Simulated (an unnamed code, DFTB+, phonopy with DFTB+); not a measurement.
# SnBr2 (P-3m1): cheap methods against DFT phonons, part 2 of 4

Aim: how near do cheap force models come to DFT for the phonons of SnBr2 (P-3m1)?

unnamed code; DFT PBEsol, scalar-relativistic, plane waves, PAW (first level; the others are named where they enter).

So far. Step 2 (A first look): A gap of 1.8 eV opens on this mesh, so the crystal is taken as an insulator; the start stands at -0.84 GPa. Step 4 (Tight relaxation): The pressure is down to 5.5e-4 GPa, small enough for phonons.

## 5. Reference phonons by linear response

Linear response needs no supercell and no finite shift, so it serves as the reference. The response to a field is asked too, for the Born charges and infrared strengths. Its interpolated bands hold the LO-TO term, so only solved modes are compared with the displaced cells.

File input.yaml:

```yaml
crystal:
  lattice:
    - [4.284946812, 0.0, 0.0]
    - [-2.142473406, 3.7108727931, 0.0]
    - [0.0, 0.0, 6.5313942681]
  atoms:
    - { symbol: Sn, position: [0.0, 0.0, 0.5] }
    - { symbol: Br, position: [0.6666666667, 0.3333333333, 0.2456447393] }
    - { symbol: Br, position: [0.3333333333, 0.6666666667, 0.7543552607] }
kpoints:
  mp_grid: { grid: [6, 6, 4] }
hamiltonian:
  xc: pbesol
scf:
  occupations: { method: fixed }
output:
  eigenvalues: true
phonons:
  method: dfpt
  dielectric: true
  rigid_motions: translations
  qmesh: [3, 3, 2]
  temperatures: { t_max: 1000, t_step: 50 }
  qpath:
    path:
      - [[0.0, 0.0, 0.0], [0.5, 0.0, 0.0], [0.33333333, 0.33333333, 0.0], [0.0, 0.0, 0.0], [0.0, 0.0, 0.5], [0.5, 0.0, 0.5], [0.33333333, 0.33333333, 0.5], [0.0, 0.0, 0.5]]
      - [[0.5, 0.0, 0.5], [0.5, 0.0, 0.0]]
      - [[0.33333333, 0.33333333, 0.5], [0.33333333, 0.33333333, 0.0]]
    npoints: 12
```

Launch:

```console
dft run input.yaml --threads 2 --pin off --max-ram 5120MiB --backend cpu --events-out ev --progress --plain --runs-dir out
```

Numbers of over 12 decimals in the logs are rounded to 6 here.

The program printed:

```text
Warning: phonons: the dynamical matrix that this run interpolates holds no multipole term above the dipole-dipole one, and a site of this crystal is no centre of inversion, so its interpolated transverse optical and acoustic branches and sound speeds can stay off near Gamma, and the density of states and the thermodynamics with them. What a run solves at a wave vector of phonons.qpoints, Gamma apart, where the deck admits one, is free of this, and under fd what a larger phonons.supercell samples
[...]
Crystal: 3 atoms, lattice volume = 103.855 Å³
Basis set: ecut = 420 eV, 1995 PW (Γ), exchange–correlation on 60×60×90 points (8 copies of the dense FFT grid, shifted against one another)
Bands: 18, of which v1, the nominal top of the filled ones, is band 14 counted from 1 (13 counted from 0)
Symmetry: 12 space group operations
k-points: 47 of 144 (irreducible under 2 space group operations, time reversal used)
[...]
SCF iter   1: F=—  HF=-11424.923010 eV  |F-HF|=—  |Δ(HF+E_count)|=         —  Δρ=2.18e-3  dr2=7.19e-3  ethr=1.77e-3  ⟨swp⟩=5.0  Hψ=3830  notcnv=0  defer=81
[...]
SCF iter   9: F=-11424.919738 eV  HF=-11424.919738 eV  |F-HF|=1.46e-11  |Δ(HF+E_count)|=  3.00e-10  Δρ=5.88e-8  dr2=6.37e-12  ethr=1.00e-12  ⟨swp⟩=10.2  Hψ=6056  notcnv=0
SCF 1 converged in 9 iterations: F = -11424.919738 eV  dr2 = 6.37e-12
[...]
DFPT response loops at Γ: preconditioner auto → Resta (q_TF=auto, 2.193 Å⁻¹)  ε∞=5.8 (no band partly filled); β = 1.00, the filter's whole step (`scf.mixing.beta` (0.50) is not read by the response loops at its default; to damp them type it under 1.00, their step now; it binds the ground state too); Broyden in place of MSR1
── the response to a field inside a basis, on 6×6×4 k-points: an SCF that follows is theirs, and a resumed run solves both again ──
Bands: 15, of which v1, the nominal top of the filled ones, is band 14 counted from 1 (13 counted from 0)
k-points: 42 of 144 (irreducible under 4 space group operations)
[...]
Eigensolver: Dense (42 Hₖ)
SCF iter   1: F=—  HF=-11424.917538 eV  |F-HF|=—  |Δ(HF+E_count)|=         —  Δρ=6.28e-5  dr2=9.97e-7  ethr=1.00e-1
[...]
SCF iter   3: F=-11424.917541 eV  HF=-11424.917541 eV  |F-HF|=1.34e-8  |Δ(HF+E_count)|=   9.33e-7  Δρ=3.69e-6  dr2=7.62e-9  ethr=1.04e-9
SCF 1 converged in 3 iterations: F = -11424.917541 eV  dr2 = 7.62e-9
[...]
NSCF: frozen V_eff on 24 k-points
[...]
DFPT response loops at q = (0, 0, -0.5) (fractional): preconditioner auto → Resta (q_TF=auto, 2.193 Å⁻¹)  ε∞=5.8 (no band partly filled); β = 1.00, the filter's whole step (`scf.mixing.beta` (0.50) is not read by the response loops at its default; to damp them type it under 1.00, their step now; it binds the ground state too); Broyden in place of MSR1
[...]
SCF converged after 9 iterations
Free energy (F): -11424.919738 eV
[...]
Internal energy: -11424.919738 eV  (E = F + TS)
E sigma→0 (E₀):  -11424.919738 eV
Fermi energy:    3.436730 eV
[...]
--- Band table (eV; the first three rows and the last of 47) ---
  k-point 0: bands = [... 10 lower, 1.6114, 1.6114, 1.9713, 2.2630, 5.4777, 6.9654, 6.9654, 10.1852]
  k-point 1: bands = [... 10 lower, 1.5130, 1.6805, 1.6805, 2.8783, 5.3590, 6.9004, 6.9004, 10.4646]
  k-point 2: bands = [... 10 lower, 1.4848, 1.7192, 1.7192, 3.2263, 5.2213, 6.8378, 6.8378, 10.7819]
  k-point 46: bands = [... 10 lower, 0.6256, 1.3849, 1.7593, 3.1734, 6.5827, 7.4062, 7.6999, 9.5977]
--- Phonons (Γ-DFPT): 4 representative perturbations + reference, on 47 of 144 k-points (Σ response iterations 12) ---
  k mesh reduced under 2 symmetry operations, with k and −k counted as one. Each operation leaves every solved perturbation unchanged. A smaller set is not considered because the run solves the response to a homogeneous field
  ASR residual: 8.764e-5 → 0.000e0 eV/Å²; symmetrization residual: 1.315e-5 eV/Å²
  ASR residual per site (eV/Å²): 8.76e-5 1.88e-5 1.88e-5
  Γ frequencies (cm⁻¹): 0.00 0.00 0.00 61.21 61.21 96.09 96.09 116.50 151.28
  ε∞ (high-frequency dielectric tensor):
        5.806839    -0.000000     0.000000
       -0.000000     5.806839     0.000000
        0.000000     0.000000     3.859027
  ε⁰ (static dielectric tensor: ions relaxed, cell fixed):
       39.309297    -0.000000    -0.000000
       -0.000000    39.309297     0.000000
       -0.000000     0.000000     4.587545
  ε⁰ − ε∞ (ionic part):
       33.502458    -0.000000    -0.000000
       -0.000000    33.502458     0.000000
       -0.000000     0.000000     0.728518
  softest optical mode at Γ: 61.21 cm⁻¹; the repairs (sum rule, projections) moved no ω² at Γ by more than (0.78 cm⁻¹)²
  Born effective charges Z* (e; rows j = field, columns β = displacement):
    site 0:
         4.24772   -0.00000    0.00000
        -0.00000    4.24772   -0.00000
         0.00000   -0.00000    1.54816
    site 1:
        -2.12386    0.00000   -0.00000
         0.00000   -2.12386    0.00000
        -0.00000    0.00000   -0.77408
    site 2:
        -2.12386    0.00000    0.00000
         0.00000   -2.12386    0.00000
         0.00000    0.00000   -0.77408
  Z* charge neutrality: 3.146e-3 e pre-enforcement
  solved inside a basis spanned on kpoints, on 6×6×4 k-points, its susceptibility summed on 12×12×8: ε∞ is read to err by 1.7e-2, Z* by 1.7e-2 e (field_mesh: kpoints solves on kpoints); Z* is corrected for what the basis lacks
  optical modes at Γ without the LO–TO term, one row a degenerate level:
      ω (cm⁻¹)  modes    IR ((D/Å)²/amu)
         61.21      2            12.2228
         96.09      2             0.0000
        116.50      1             0.0000
        151.28      1             0.8118
  optical modes at Γ + LO–TO along q̂ = [1.0000, 0.0000, 0.0000]:
      ω (cm⁻¹)  modes    IR ((D/Å)²/amu)
         61.21      1             6.1114
         96.09      2             0.0000
        116.50      1             0.0000
        151.28      1             0.8118
        159.25      1             6.1114
  optical modes at Γ + LO–TO along q̂ = [0.0000, 1.0000, 0.0000]:
      ω (cm⁻¹)  modes    IR ((D/Å)²/amu)
         61.21      1             6.1114
         96.09      2             0.0000
        116.50      1             0.0000
        151.28      1             0.8118
        159.25      1             6.1114
  optical modes at Γ + LO–TO along q̂ = [0.0000, 0.0000, 1.0000]:
      ω (cm⁻¹)  modes    IR ((D/Å)²/amu)
         61.21      2            12.2228
         96.09      2             0.0000
        116.50      1             0.0000
        164.94      1             0.8118
--- Phonons (arbitrary-q DFPT): 6 irreducible q on the 3×3×2 mesh ---
  q = [0.0000, 0.0000, 0.0000] (star 1, of the zone-centre solve; hermiticity 4.47e-6, symmetrization 4.37e-7): -0.00 0.00 0.00 61.21 61.21 96.09 96.09 116.50 151.28
  q = [0.0000, 0.0000, -0.5000] (star 1, 4 solved perturbations in 142 linear systems a pass and spin channel, the states on 47 of 144 k-point pairs; hermiticity 3.45e-6, symmetrization 7.13e-12): 11.14 11.14 19.52 64.53 64.53 94.69 94.69 114.44 165.79
  q = [0.0000, 0.3333, 0.0000] (star 6, 6 solved perturbations on 84 of 144 k-point pairs; hermiticity 3.34e-6, symmetrization 5.92e-11): 13.41 33.41 52.91 53.53 66.42 91.09 112.72 113.83 154.28
[...]
sum rule: each row above includes the acoustic sum rule's correction from the zone centre's row sums; it moved no ω² by more than (0.45 cm⁻¹)²
  mesh force constants: q→R imaginary residual 2.17e-16; ASR residual 8.764e-5 → 0.000e0 eV/Å²; symmetrization residual 2.665e-15 eV/Å²
  interpolated dispersion: 112 rows × 9 modes
  density of states and harmonic sums: on the 18×18×10 q-mesh, interpolated from the force constants of a 3×3×2 supercell (with the dipole–dipole term)
  largest difference from the sums on the solved wave vectors: F 9.25e-2 eV, S 1.05e-4 and C_V 1.79e-5 eV/K
  zero-point energy: 0.042726 eV/cell   skipped modes (ω ≤ 0): 169, of them read as no rigid motion or as one in doubt: 166 (5.340e-1 modes/cell left out, lowest -45.40 cm⁻¹)   left out of the sums: 5.94e-2 of the cell's modes: C_V's classical limit lies that fraction below 3 k_B per atom; for a crystal, a wire or a layer, F and S can be off by more, and a phonons.interpolated_qmesh denser along its periods is the remedy for the sampling
```

Run time: 2.4 min. Hardware: 2 threads of Intel Xeon Platinum 8488C (Sapphire Rapids), shared host; peak memory 0.82 GiB.

Numbers from this step:

| Property | Result |
| --- | --- |
| sum-rule residual before enforcement | 8.76e-5 eV/Å² |
| miss of the charge sum rule | 0.003146 e |
| estimated error of the dielectric tensor | 0.01723 |
| estimated error of the Born charges | 0.01732 e |
| lowest frequency on the path | -45.40 cm⁻¹ |
| share of modes beyond 3i cm⁻¹ on the dense interpolated mesh | 0.0573 |
| highest optical zone-centre mode (no LO-TO term) | 151.3 cm⁻¹ |
| lowest optical zone-centre mode | 61.21 cm⁻¹ |
| mean high-frequency dielectric constant | 5.158 |
| largest Born charge in size (third of the trace) | 3.348 e |
| mean static dielectric constant | 27.74 |
| highest mode moved by the LO-TO term | 164.9 cm⁻¹ |
| lowest mode on the q mesh (acoustic ones at the zone centre apart) | -30.78 cm⁻¹ |

Frequencies (cm⁻¹) at each irreducible wavevector; negative means imaginary. Frequencies by wavevector:

```tsv
q (fractions)	star	mode 1	mode 2	mode 3	mode 4	mode 5	mode 6	mode 7	mode 8	mode 9
0 0 0	1	0	0	0	61.21	61.21	96.09	96.09	116.5	151.3
0 0 -0.5	1	11.14	11.14	19.52	64.53	64.53	94.69	94.69	114.4	165.8
0 0.3333 0	6	13.41	33.41	52.91	53.53	66.42	91.09	112.7	113.8	154.3
0 0.3333 -0.5	6	8.62	31.63	51.01	52.35	67.55	92.03	113.7	115.2	146.8
0.3333 0.3333 0	2	-30.78	53.26	53.85	53.85	83.57	83.57	114	119.7	119.7
0.3333 0.3333 -0.5	2	-23.18	53.92	56.66	56.66	82.7	82.7	113.1	121.5	121.5
```

No LO-TO term; unit eigenvectors of the mass-weighted matrix. Modes at Γ, with each element's share of the kinetic energy:

```tsv
mode	frequency (cm⁻¹)	Sn %	Br %
1	0.0	43	57
2	0.0	43	57
3	0.0	43	57
4	61.2	57	43
5	61.2	57	43
6	96.1	0	100
7	96.1	0	100
8	116.5	0	100
9	151.3	57	43
```

Displacements in mode 5 (61.2 cm⁻¹), the largest set to 1:
```
Sn1 -0.24  1.00  0.00
Br2  0.17 -0.74  0.00
Br3  0.17 -0.74  0.00
```

Displacements in mode 9 (151.3 cm⁻¹), the largest set to 1:
```
Sn1  0.00  0.00  1.00
Br2  0.00  0.00 -0.74
Br3  0.00  0.00 -0.74
```

Transverse modes. Lines of the infrared spectrum (strongest = 100):

```tsv
position (cm⁻¹)	label	IR intensity ((D/Å)²/amu), degenerate modes summed, relative
61	Eu	100
96	Eg	0.0
116	A1g	0.0
151	A2u	6.6
```

The lowest mode on the 3×3×2 mesh, acoustic ones at Γ apart, is imaginary, 31i cm⁻¹.

## 6. Relaxing the atoms, DFTB+ GFN1-xTB

The cell is kept, and the atoms are brought to rest at this level, so that the force constants belong to its own geometry. Extended tight binding keeps a minimal basis and fitted matrix elements, to save cost against DFT; its parameters were fitted to molecules.

This step: GFN1-xTB tight binding, periodic (DFTB+ 25.1).

File relax.py:

```python
import os
import numpy as np
from ase.io import read, write
from ase.units import Rydberg
from ase.calculators.dftb import Dftb
from ase.constraints import FixSymmetry
from ase.optimize import BFGS

def calculator(label):
    return Dftb(label=label, directory=label, kpts={'size': (6, 6, 4), 'gamma': True}, Hamiltonian_='xTB', Hamiltonian_Method='GFN1-xTB', Hamiltonian_SCCTolerance=1e-8, Hamiltonian_MaxSCCIterations=200, Hamiltonian_Filling='Fermi { Temperature [K] = 300 }', Hamiltonian_Mixer='Broyden { MixingParameter = 0.1 }')

atoms = read('POSCAR')
atoms.set_constraint(FixSymmetry(atoms))
atoms.calc = calculator('relax')
opt = BFGS(atoms, trajectory='relax.traj')
if not opt.run(fmax=0.002, steps=60):
    raise RuntimeError('relaxation not converged')
print('cell', atoms.cell.cellpar().round(4), 'volume per atom', round(atoms.get_volume() / len(atoms), 4))
atoms.set_constraint()
if not os.environ.get('OMPI_COMM_WORLD_RANK', '0').strip('0'):
    write('POSCAR_relaxed', atoms, format='vasp', direct=True, parallel=False)
```

File POSCAR:

```
Sn Br
 1.0000000000000000
     4.2849468120048044    0.0000000000000000   -0.0000000000000000
    -2.1424734060024022    3.7108727930613030    0.0000000000000000
    -0.0000000000000000    0.0000000000000000    6.5313942681367037
 Sn  Br 
   1   2
Direct
  0.0000000000000000  0.0000000000000000  0.4999999999999999
  0.6666666666666667  0.3333333333333334  0.2456447392838265
  0.3333333333333334  0.6666666666666669  0.7543552607161734
```

Launch:

```console
OMP_NUM_THREADS=2 python relax.py
```

The program printed:

```text
[clock times left out]
Step          Energy          fmax
BFGS:    0     -284.421317        1.070745
BFGS:    1     -284.453004        0.984735
BFGS:    2     -284.622729        0.038492
BFGS:    3     -284.622908        0.001007
cell [  4.2849   4.2849   6.5314  90.      90.     120.    ] volume per atom 34.6183
```

Relaxation path:

```tsv
step	energy less that of the first step (eV)	largest force (eV/Å)
1	0.0000	1.0707
2	-0.0317	0.9847
3	-0.2014	0.0385
4	-0.2016	0.0010
```

The atoms that moved most (Å):

```tsv
atom	dx	dy	dz	length
Br2	0.000	0.000	0.184	0.184
Br3	0.000	0.000	-0.184	0.184
```

Final coordinates:

```cif
data_structure
_symmetry_space_group_name_H-M 'P 1'
_symmetry_Int_Tables_number 1
_cell_length_a 4.2849
_cell_length_b 4.2849
_cell_length_c 6.5314
_cell_angle_alpha 90.000
_cell_angle_beta 90.000
_cell_angle_gamma 120.000
_cell_volume 103.85
loop_
_atom_site_label
_atom_site_type_symbol
_atom_site_fract_x
_atom_site_fract_y
_atom_site_fract_z
_atom_site_occupancy
Sn1 Sn 0.00000 0.00000 0.50000 1
Br2 Br 0.66667 0.33333 0.27379 1
Br3 Br 0.33333 0.66667 0.72621 1
```

The free energy falls by 67.2 meV an atom, and the optimiser's largest gradient ends at 0.001 eV/Å.

## 7. Displaced cells, DFTB+ GFN1-xTB

Moving one atom of a 3×3×2 supercell by 0.02 Å and reading all forces gives a row of force constants; symmetry keeps the number of cells small.

File forces.py:

```python
import os
import numpy as np
from ase.io import read, write
from ase.units import Rydberg
from ase.calculators.dftb import Dftb
from glob import glob

def calculator(label):
    return Dftb(label=label, directory=label, kpts={'size': (2, 2, 2), 'gamma': True}, Hamiltonian_='xTB', Hamiltonian_Method='GFN1-xTB', Hamiltonian_SCCTolerance=1e-8, Hamiltonian_MaxSCCIterations=200, Hamiltonian_Filling='Fermi { Temperature [K] = 300 }', Hamiltonian_Mixer='Broyden { MixingParameter = 0.1 }')

forces = []
for name in sorted(glob('POSCAR-*')):
    atoms = read(name, format='vasp')
    atoms.calc = calculator(name.replace('POSCAR', 'disp'))
    forces.append(atoms.get_forces())
    print(name, 'energy', round(atoms.get_potential_energy(), 6), 'eV  largest force', round(float(abs(forces[-1]).max()), 5), 'eV/A', flush=True)
np.save('forces.npy', np.array(forces))
```

File POSCAR:

```
Sn Br
 1.0000000000000000
     4.2849468100084600    0.0000000000000000    0.0000000000000000
    -2.1424734050042300    3.7108727913324193    0.0000000000000000
     0.0000000000000000    0.0000000000000000    6.5313943000000014
 Sn  Br 
   1   2
Direct
  0.0000000000000000  0.0000000000000000  0.5000000000000000
  0.6666666666666666  0.3333333333333333  0.2737915000000000
  0.3333333333333333  0.6666666666666666  0.7262085000000000
```

File displace.py:

```python
import phonopy
from phonopy.interface.calculator import read_crystal_structure, write_supercells_with_displacements
cell, info = read_crystal_structure('POSCAR', interface_mode='vasp')
ph = phonopy.Phonopy(cell, supercell_matrix=[3, 3, 2], primitive_matrix='P')
ph.generate_displacements(distance=0.02)
write_supercells_with_displacements('vasp', ph.supercell, ph.supercells_with_displacements)
ph.save('phonopy_disp.yaml')
print(len(ph.supercells_with_displacements), 'displaced supercells of', len(ph.supercell), 'atoms')
```

Launch:

```console
python displace.py
OMP_NUM_THREADS=2 python forces.py
```

The program printed:

```text
POSCAR-001 energy -5123.210882 eV  largest force 0.11556 eV/A
POSCAR-002 energy -5123.211515 eV  largest force 0.06207 eV/A
POSCAR-003 energy -5123.211359 eV  largest force 0.07312 eV/A
```

The largest force components lie between 0.062 and 0.12 eV/Å.

(Part 2 of 4 ends here.)

[Host names and launcher messages were left out of these logs when they were recorded.]

[Logs are printed without paths, hosts, clocks, repeated set-up lines and the standing remarks that a program may print on its own settings, such as how far it seeks lower states.]

[Hosts, paths, dates, database ids (printed as entryN), source tags and the programs' standing remarks are cut or masked in the printed files.]
